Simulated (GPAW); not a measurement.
# Si on a B site in HfB: the Si K absorption edge, part 2 of 3

Aim: near-edge spectra at the defect, next to it and farther off in Si on a B site in HfB.

GPAW 26.7.0; X-ray absorption from dipole matrix elements to empty bands, plane-wave PAW PBE.

So far. Step 3 (The field without a hole): The mesh shows no gap, so the system is treated as a metal and the core electron is put at the Fermi level (neutral cell).

**5. Spectrum with XCH, Si atom 9**

The holes are 6.5 Å apart. In GPAW the data set carries the hole's charge, so charge=0 means a charged cell and charge=-1 a neutral one. The excited electron is kept in the cell, where it fills the lowest empty states and screens the hole. After the field has converged, empty bands are computed with the density fixed and the dipole matrix elements are summed.

The absorber has 6 Hf at 2.41 Å (octahedral; the defect atom itself).

Input file xas.py:

```python
import numpy as np
from ase import Atoms
from ase.parallel import parprint, paropen
from gpaw import GPAW, PW, FermiDirac, Mixer, MixerDif, setup_paths
from gpaw.test import gen
setup_paths.insert(0, '.')
gen('Si', name='fch1s', xcname='PBE', corehole=(1, 0, 1), write_xml=True)
from gpaw.mpi import world
world.barrier()

atoms = Atoms('Hf8SiB7',
    cell=[[0, 4.62, 4.62],
     [4.62, 0, 4.62],
     [4.62, 4.62, 0]],
    scaled_positions=[[0.25, 0.25, 0.25],
     [0.2606878, 0.2606878, 0.7393122],
     [0.2606878, 0.7393122, 0.2606878],
     [0.7393122, 0.2606878, 0.2606878],
     [0.2606878, 0.7393122, 0.7393122],
     [0.7393122, 0.2606878, 0.7393122],
     [0.7393122, 0.7393122, 0.2606878],
     [0.75, 0.75, 0.75],
     [0, 0, 0],
     [0, 0, 0.5],
     [0, 0.5, 0],
     [0.5, 0, 0],
     [0, 0.5, 0.5],
     [0.5, 0, 0.5],
     [0.5, 0.5, 0],
     [0.5, 0.5, 0.5]],
    magmoms=[0.0, 0.0, 0.0, 0.0, 0.0, 0.0, 0.0, 0.0, 0.5, 0.0, 0.0, 0.0, 0.0, 0.0, 0.0, 0.0],
    pbc=True)
atoms.calc = calc = GPAW(legacy_gpaw=True, mode=PW(400, force_complex_dtype=True), xc='PBE', setups={8: 'fch1s'},
    kpts={'size': (4, 4, 4), 'gamma': True}, occupations=FermiDirac(0.1),
    charge=-1, mixer=MixerDif(0.05, 8, 50), maxiter=150,
    convergence={'density': 0.0001, 'eigenstates': 1e-6}, txt='scf.txt')
energy = atoms.get_potential_energy() + calc.get_reference_energy()
ef = calc.get_fermi_level()
out = dict(energy=energy, fermi=ef, forces=atoms.get_forces().tolist(), magmoms=atoms.get_magnetic_moments().tolist())
parprint(f'all-electron energy {energy:.4f} eV, Fermi level {ef:.4f} eV')
ev = np.array([[calc.get_eigenvalues(k, s) for k in range(len(calc.get_ibz_k_points()))] for s in range(calc.get_number_of_spins())])
out['homo'], out['lumo'], out['counts'] = ev[ev < ef].max(), ev[ev > ef].min(), sorted(set((ev < ef).sum((0, 2)).tolist()))
out['filled'] = (ev[:, 0] < ef).sum(1).tolist()

from ase.units import Ha
from gpaw.xas import dipole_matrix_elements
nb = int(calc.get_number_of_electrons() / 2) + 134
top, nb = nb, nb + 8 + nb // 12
nscf = calc.fixed_density(kpts={'size': (6, 6, 6), 'gamma': True}, nbands=nb,
    convergence={'bands': top, 'eigenstates': 5e-3}, maxiter=60, txt='nscf.txt')
cell = atoms.cell.array
ops = [cell.T @ U.T @ np.linalg.inv(cell.T) for U in nscf.wfs.kd.symmetry.op_scc]
E = np.arange(-6, 28, 0.1)
fwhm = np.interp(E, [4, 25], [0.9, 3.5])
Y, X, zero, highest = 0, 0, 1e9, 1e9
for spin in range(nscf.get_number_of_spins()):
    wfs = nscf.wfs
    mine = wfs.bd.get_slice()  # this rank's bands
    A = dipole_matrix_elements(wfs.setups[8])
    eps = np.zeros((wfs.kd.nibzkpts, nb))
    d = np.zeros((3, A.shape[1], wfs.kd.nibzkpts, nb), complex)
    for kpt in wfs.kpt_u:
        if kpt.s == spin and 8 in kpt.P_ani:
            eps[kpt.k, mine] = kpt.eps_n * Ha
            d[:, :, kpt.k, mine] = (kpt.weight * wfs.nspins / 2) ** 0.5 * np.inner(A, kpt.P_ani[8])
    world.sum(eps)
    world.sum(d)
    T = np.einsum('amkn,bmkn->abkn', d, d.conj()).real
    T = sum(np.einsum('ai,ijkn,bj->abkn', R, T, R) for R in ops) / len(ops)
    empty = eps > ef
    zero, highest = min(zero, eps[empty].min()), min(highest, eps[:, top - 1].min())
    lines = [(eps, T, empty)] if spin == 0 else lines + [(eps, T, empty)]
for eps, T, empty in lines:
    f = np.einsum('aakn->akn', T).reshape(3, -1)
    x = eps.ravel() - zero
    w = np.interp(x, E, fwhm) / 2.35482
    g = np.exp(-0.5 * ((E[:, None] - x) / w) ** 2) / (w * (2 * np.pi) ** 0.5)
    Y = Y + (f * empty.ravel()) @ g.T
    X = X + (f * ~empty.ravel()) @ g.T
out.update(E=E.round(2).tolist(), xas=Y.tolist(), xes=X.tolist(), zero=zero, valid=highest - zero, nk=len(eps), nb=nb)
for i in range(0, len(E), 10):
    parprint(f'{E[i]:7.2f}', *(f'{v:10.3e}' for v in Y[:, i]))
import json
with paropen('out.json', 'w') as f:
    json.dump(out, f)
```

The run is started by

```bash
OMP_NUM_THREADS=1 mpirun -n 4 gpaw python xas.py
```

Numbers of over 12 decimals in the logs are rounded to 6 here.

Output:

```text
Input parameters:
  charge: -1
  convergence: {density: 0.0001,
                eigenstates: 1e-06}
  kpts: {gamma: True,
         size: (4, 4, 4)}
  maxiter: 150
  mixer: {backend: pulay,
          beta: 0.05,
          method: difference,
          nmaxold: 8,
          weight: 50}
  mode: {ecut: 400.0,
         force_complex_dtype: True,
         name: pw}
  occupations: {fixmagmom: False,
                name: fermi-dirac,
                width: 0.1}
  setups: {8: fch1s}
  xc: PBE

Initialize ...

[... PAW data sets ...]

Reference energy: -3289800.285878  # eV

Spin-polarized calculation.
Initial magnetic moment: 0.500000

[... convergence settings ...]
Symmetries present (total): 48
  [... symmetry matrices ...]

64 k-points: 4 x 4 x 4 Monkhorst-Pack grid + [1/8,1/8,1/8]
8 k-points in the irreducible part of the Brillouin zone
       k-points in crystal coordinates                weights
   0:     0.00000000    0.00000000    0.00000000          1/64
   1:     0.25000000    0.25000000    0.00000000          6/64
   2:     0.25000000    0.25000000    0.25000000          8/64
   3:     0.50000000    0.25000000   -0.25000000          6/64
   4:     0.50000000    0.25000000    0.25000000         12/64
   5:     0.50000000    0.50000000    0.00000000          3/64
   6:     0.50000000    0.50000000    0.25000000         24/64
   7:     0.50000000    0.50000000    0.50000000          4/64

Wave functions: Plane wave expansion
  Cutoff energy: 400.000 eV
  Number of coefficients (min, max): 3552, 3647
  Pulay-stress correction: 0.000000 eV/Ang^3 (de/decut=0.000000)
  Using FFTW library
  Wavefunction extrapolation:
    Improved wavefunction reuse through dual PAW basis

Occupation numbers: Fermi-Dirac:
  width: 0.1000  # eV

Eigensolver
   Davidson(niter=2)

Densities:
  Coarse grid: 32*32*32 grid
  Fine grid: 64*64*64 grid
  Total Charge: 0.000000

Density mixing:
  Method: difference
  Backend: pulay
  Linear mixing parameter: 0.05
  old densities: 8
  Width of damping distribution: 1.1
  Damping of long wavelength oscillations: 50

[... Hamiltonian set-up ...]
Number of atoms: 16
Number of atomic orbitals: 136
Number of bands in calculation: 78
Number of valence electrons: 122
Bands to converge: occupied

... initialized

Initializing position-dependent things.

Density initialized from atomic densities
Creating initial wave functions:
  78 bands from LCAO basis set

                             Hf
                      Hf
                       Hf

                Hf    B    Hf
              B     Hf

                B     Hf
         B    Hf    B

             B
              B
       Si

Atomic positions and initial magnetic moments

Positions:
   0 Hf     2.310000    2.310000    2.310000    ( 0.0000,  0.0000,  0.0000)
   1 Hf     4.620000    4.620000    2.408755    ( 0.0000,  0.0000,  0.0000)
   2 Hf     4.620000    2.408755    4.620000    ( 0.0000,  0.0000,  0.0000)
   3 Hf     2.408755    4.620000    4.620000    ( 0.0000,  0.0000,  0.0000)
   4 Hf     6.831245    4.620000    4.620000    ( 0.0000,  0.0000,  0.0000)
   5 Hf     4.620000    6.831245    4.620000    ( 0.0000,  0.0000,  0.0000)
   6 Hf     4.620000    4.620000    6.831245    ( 0.0000,  0.0000,  0.0000)
[...]
13 B      2.310000    4.620000    2.310000    ( 0.0000,  0.0000,  0.0000)
  14 B      2.310000    2.310000    4.620000    ( 0.0000,  0.0000,  0.0000)
  15 B      4.620000    4.620000    4.620000    ( 0.0000,  0.0000,  0.0000)

Unit cell:
           periodic     x           y           z      points  spacing
  1. axis:    yes    0.000000    4.620000    4.620000    32     0.1667
  2. axis:    yes    4.620000    0.000000    4.620000    32     0.1667
  3. axis:    yes    4.620000    4.620000    0.000000    32     0.1667

  Lengths:   6.533667   6.533667   6.533667
  Angles:   60.000000  60.000000  60.000000

[...]
iter:  18  -141.713108c  -5.84  -3.88    -0.0049
iter:  19  -141.713056c  -6.02c -3.95    -0.0048
iter:  20  -141.713074c  -6.72c -4.30c   -0.0048

Converged after 20 iterations.

Dipole moment: (-0.000000, -0.000000, -0.000000) |e|*Ang

Total magnetic moment: (0.000000, 0.000000, -0.004828)
Local magnetic moments:
   0 Hf ( 0.000000,  0.000000,  0.000076)
   1 Hf ( 0.000000,  0.000000,  0.003488)
   2 Hf ( 0.000000,  0.000000,  0.003488)
   3 Hf ( 0.000000,  0.000000,  0.003488)
   4 Hf ( 0.000000,  0.000000,  0.003488)
   5 Hf ( 0.000000,  0.000000,  0.003488)
   6 Hf ( 0.000000,  0.000000,  0.003488)
   7 Hf ( 0.000000,  0.000000,  0.000076)
   8 Si ( 0.000000,  0.000000, -0.075324)
   9 B  ( 0.000000,  0.000000,  0.000090)
  10 B  ( 0.000000,  0.000000,  0.000090)
  11 B  ( 0.000000,  0.000000,  0.000090)
  12 B  ( 0.000000,  0.000000,  0.000090)
  13 B  ( 0.000000,  0.000000,  0.000090)
  14 B  ( 0.000000,  0.000000,  0.000090)
  15 B  ( 0.000000,  0.000000,  0.000299)

Energy contributions relative to reference atoms: (reference = -3289800.285878)

Kinetic:       +358.721588
Potential:     -315.486877
External:        +0.000000
XC:            -180.851149
Entropy (-ST):   -0.221991
Local:           -3.985641
SIC:             +0.000000
--------------------------
Free energy:   -141.824070
Extrapolated:  -141.713074

Spin contamination: 1.405324 electrons
Showing only first 2 kpts
                      Up                     Down
 Kpt  Band  Eigenvalues  Occupancy  Eigenvalues  Occupancy
  0    59     12.66975    0.00000     12.62044    0.00000
  0    60     12.66975    0.00000     12.62044    0.00000
  0    61     12.87274    0.00000     12.87497    0.00000
  0    62     12.87274    0.00000     12.87497    0.00000

  1    59     11.18448    0.16888     11.18591    0.16689
  1    60     11.38325    0.02709     11.38287    0.02719
  1    61     12.16700    0.00001     12.16939    0.00001
  1    62     12.27571    0.00000     12.25227    0.00000

Fermi level: 11.02512

No gap
No difference between direct/indirect transitions

Forces in eV/Ang:
  0 Hf   -0.00000    0.00000   -0.00000
  1 Hf    0.00000    0.00000   -1.27848
  2 Hf   -0.00000   -1.27848   -0.00000
  3 Hf   -1.27848   -0.00000   -0.00000
  4 Hf    1.27848    0.00000   -0.00000
  5 Hf   -0.00000    1.27848   -0.00000
  6 Hf   -0.00000   -0.00000    1.27848
[...]
13 B     0.00000   -0.00000   -0.00000
 14 B    -0.00000   -0.00000    0.00000
 15 B     0.00000    0.00000   -0.00000
Scalar-relativistic atomic PBE calculation for Si (Silicon, Z=14)
Core hole in 1s state (1s occupation: 1.0)
450 radial gridpoints.
|------------------------------------------------|
|------------------------------------------------|
[... the atom generator's iteration count ...]

Energy contributions:
-------------------------
Kinetic:     +221.745190
XC:           -16.785200
Potential:   -426.372331
-------------------------
Total:       -221.412342

state      eigenvalue         ekin         rmax
-----------------------------------------------
1s^1.0 :   -71.206846    96.114624        0.072
2s^2.0 :    -6.491723    14.943914        0.433
2p^6.0 :    -4.995075    14.633345        0.356
3s^2.0 :    -0.832019     2.235437        1.584
3p^2.0 :    -0.528006     1.735896        1.752
-----------------------------------------------
(units: Bohr and Hartree)

Generating PAW setup
Kinetic energy of the core from tauc = 214.240136
Cutoffs:
rc(s)=2.000
rc(p)=2.000
rc(d)=2.000
rc(vbar)=1.800
rc(comp)=2.000
rc(nct)=2.000

Kinetic energy of the core states: 213.802523
Charge: 1.0
Core electrons: 9.0
Valence electrons: 4.0
Pseudo-core charge: 0.074419
Shape function alpha=2.500
Pseudo-electron charge 4.463919
state    eigenvalue         norm
--------------------------------
3s(2) :    -0.832019     1.189601
*s    :     0.167981
3p(2) :    -0.528006     1.005149
*p    :     0.471994
*d    :     0.000000
--------------------------------

Diagonalizing with gridspacing h=0.050

state   all-electron     PAW
-------------------------------
3s:      -0.832019    -0.832268
3p:      -0.528006    -0.528057
*d:                   -0.145245
*f:                   -0.019937
-------------------------------
all-electron energy -3289941.9990 eV, Fermi level 11.0251 eV
  -6.00  1.202e-61  1.202e-61  1.202e-61
  -5.00  3.845e-45  3.845e-45  3.845e-45
  -4.00  1.393e-31  1.393e-31  1.393e-31
  -3.00  5.953e-21  5.953e-21  5.953e-21
  -2.00  3.262e-13  3.262e-13  3.262e-13
  -1.00  2.675e-08  2.675e-08  2.675e-08
  -0.00  4.285e-06  4.285e-06  4.285e-06
[...]
25.00  3.685e-06  3.685e-06  3.685e-06
  26.00  3.189e-06  3.189e-06  3.189e-06
  27.00  3.115e-06  3.115e-06  3.115e-06
```

Run time: 3.2 min. Hardware: 4 MPI ranks of Arm Neoverse V1, shared host; peak memory 0.8 GiB; 13 min of CPU time.

The Si K spectrum, Si atom 9, excited-electron core hole (neutral cell) (energy from the lowest empty level; intensity scaled to a mean of 1 over the first 20 eV):

| E (eV) | intensity |
| --- | --- |
| -2.0 | 0.00 |
| -1.5 | 0.00 |
| -1.0 | 0.00 |
| -0.5 | 0.08 |
| 0.0 | 0.45 |
| 0.5 | 0.75 |
| 1.0 | 0.75 |
| 1.5 | 0.86 |
| 2.0 | 0.92 |
| 2.5 | 0.86 |
| 3.0 | 0.58 |
| 3.5 | 0.42 |
| 4.0 | 0.46 |
| 4.5 | 0.57 |
| 5.0 | 0.72 |
| 5.5 | 0.86 |
| 6.0 | 0.87 |
| 6.5 | 0.90 |
| 7.0 | 0.96 |
| 7.5 | 0.97 |
| 8.0 | 0.78 |
| 8.5 | 0.53 |
| 9.0 | 0.44 |
| 9.5 | 0.41 |
| 10.0 | 0.37 |
| 10.5 | 0.38 |
| 11.0 | 0.46 |
| 11.5 | 0.56 |
| 12.0 | 0.68 |
| 12.5 | 0.83 |
| 13.0 | 1.00 |
| 13.5 | 1.15 |
| 14.0 | 1.27 |
| 14.5 | 1.40 |
| 15.0 | 1.58 |
| 15.5 | 1.81 |
| 16.0 | 2.03 |
| 16.5 | 2.19 |
| 17.0 | 2.23 |
| 17.5 | 2.13 |
| 18.0 | 1.89 |
| 18.5 | 1.56 |
| 19.0 | 1.21 |
| 19.5 | 0.91 |
| 20.0 | 0.70 |
| 20.5 | 0.58 |
| 21.0 | 0.52 |
| 21.5 | 0.52 |
| 22.0 | 0.53 |
| 22.5 | 0.54 |
| 23.0 | 0.54 |
| 23.5 | 0.52 |
| 24.0 | 0.48 |
| 24.5 | 0.43 |
| 25.0 | 0.39 |
| 25.5 | 0.36 |
| 26.0 | 0.34 |
| 26.5 | 0.33 |
| 27.0 | 0.33 |
| 27.5 | 0.34 |

Main maxima below 24 eV (height): 2.1 eV (0.92), 7.3 eV (0.99) and 16.9 eV (2.23). A K edge sees empty p states on the absorber.

The total-energy difference is 1833.70 eV. The tabulated edge of the element is 1839 eV. The functional leaves an error of a few eV in such absolute values.

**6. Cell without a hole, the energy reference**

The absorbing element, whose data set is made anew, changes for the next run, so it gets a reference energy of its own.

Input file scf.py:

```python
import numpy as np
from ase import Atoms
from ase.parallel import parprint, paropen
from gpaw import GPAW, PW, FermiDirac, Mixer, MixerDif, setup_paths
from gpaw.test import gen
setup_paths.insert(0, '.')
gen('B', name='nch1s', xcname='PBE', corehole=(1, 0, 0), write_xml=True)
from gpaw.mpi import world
world.barrier()

atoms = Atoms('Hf8SiB7',
    cell=[[0, 4.62, 4.62],
     [4.62, 0, 4.62],
     [4.62, 4.62, 0]],
    scaled_positions=[[0.25, 0.25, 0.25],
     [0.2606878, 0.2606878, 0.7393122],
     [0.2606878, 0.7393122, 0.2606878],
     [0.7393122, 0.2606878, 0.2606878],
     [0.2606878, 0.7393122, 0.7393122],
     [0.7393122, 0.2606878, 0.7393122],
     [0.7393122, 0.7393122, 0.2606878],
     [0.75, 0.75, 0.75],
     [0, 0, 0],
     [0, 0, 0.5],
     [0, 0.5, 0],
     [0.5, 0, 0],
     [0, 0.5, 0.5],
     [0.5, 0, 0.5],
     [0.5, 0.5, 0],
     [0.5, 0.5, 0.5]],
    magmoms=[0.0, 0.0, 0.0, 0.0, 0.0, 0.0, 0.0, 0.0, 0.5, 0.0, 0.0, 0.0, 0.0, 0.0, 0.0, 0.0],
    pbc=True)
atoms.calc = calc = GPAW(legacy_gpaw=True, mode=PW(400, force_complex_dtype=True), xc='PBE', setups={9: 'nch1s'},
    kpts={'size': (4, 4, 4), 'gamma': True}, occupations=FermiDirac(0.1),
    charge=0, mixer=MixerDif(0.05, 8, 50), maxiter=150,
    convergence={'density': 0.0001, 'eigenstates': 1e-6}, txt='scf.txt')
energy = atoms.get_potential_energy() + calc.get_reference_energy()
ef = calc.get_fermi_level()
out = dict(energy=energy, fermi=ef, forces=atoms.get_forces().tolist(), magmoms=atoms.get_magnetic_moments().tolist())
parprint(f'all-electron energy {energy:.4f} eV, Fermi level {ef:.4f} eV')
ev = np.array([[calc.get_eigenvalues(k, s) for k in range(len(calc.get_ibz_k_points()))] for s in range(calc.get_number_of_spins())])
out['homo'], out['lumo'], out['counts'] = ev[ev < ef].max(), ev[ev > ef].min(), sorted(set((ev < ef).sum((0, 2)).tolist()))
out['filled'] = (ev[:, 0] < ef).sum(1).tolist()
import json
with paropen('out.json', 'w') as f:
    json.dump(out, f)
```

The run is started by

```bash
OMP_NUM_THREADS=1 mpirun -n 4 gpaw python scf.py
```

Output:

```text
Input parameters:
  convergence: {density: 0.0001,
                eigenstates: 1e-06}
  kpts: {gamma: True,
         size: (4, 4, 4)}
  maxiter: 150
  mixer: {backend: pulay,
          beta: 0.05,
          method: difference,
          nmaxold: 8,
          weight: 50}
  mode: {ecut: 400.0,
         force_complex_dtype: True,
         name: pw}
  occupations: {fixmagmom: False,
                name: fermi-dirac,
[...]
2s(2) :    -0.347030     1.005232
*s    :     0.652970
2p(1) :    -0.132526     0.982729
*p    :     0.867474
*d    :     0.000000
--------------------------------

Diagonalizing with gridspacing h=0.050

state   all-electron     PAW
-------------------------------
2s:      -0.347030    -0.347449
2p:      -0.132526    -0.132867
*d:                    0.040435
*f:                    0.071313
-------------------------------
all-electron energy -3291775.7031 eV, Fermi level 10.9591 eV
[key lines of the parts left out:]
Converged after 27 iterations.
Dipole moment: (0.000000, -0.000000, -0.000000) |e|*Ang
Free energy:   -114.145953
Fermi level: 10.95909
```

It took 2.6 min on 4 MPI ranks; peak memory 0.58 GiB; 10 min of CPU time.

Reference energy: -3291775.703 eV with the cores included.

(Continued in part 3 of 3.)

[Banner, clock and machine lines of the logs are left out without a mark of their own.]

[Logs are printed without paths, hosts, clocks, repeated set-up lines and the standing remarks that a program may print on its own settings, such as how far it seeks lower states.]

[Hosts, paths, dates, database ids (printed as entryN), source tags and the programs' standing remarks are cut or masked in the printed files.]

[Lists of maxima count a maximum above −3 eV only where it reaches 4 % of the highest in the window and stands out from its surroundings by 2 % of it (1.5 % where it reaches 55 %); shoulders and weaker maxima are passed over, and of the rest the first, up to two pre-edge ones and the few strongest are named.]
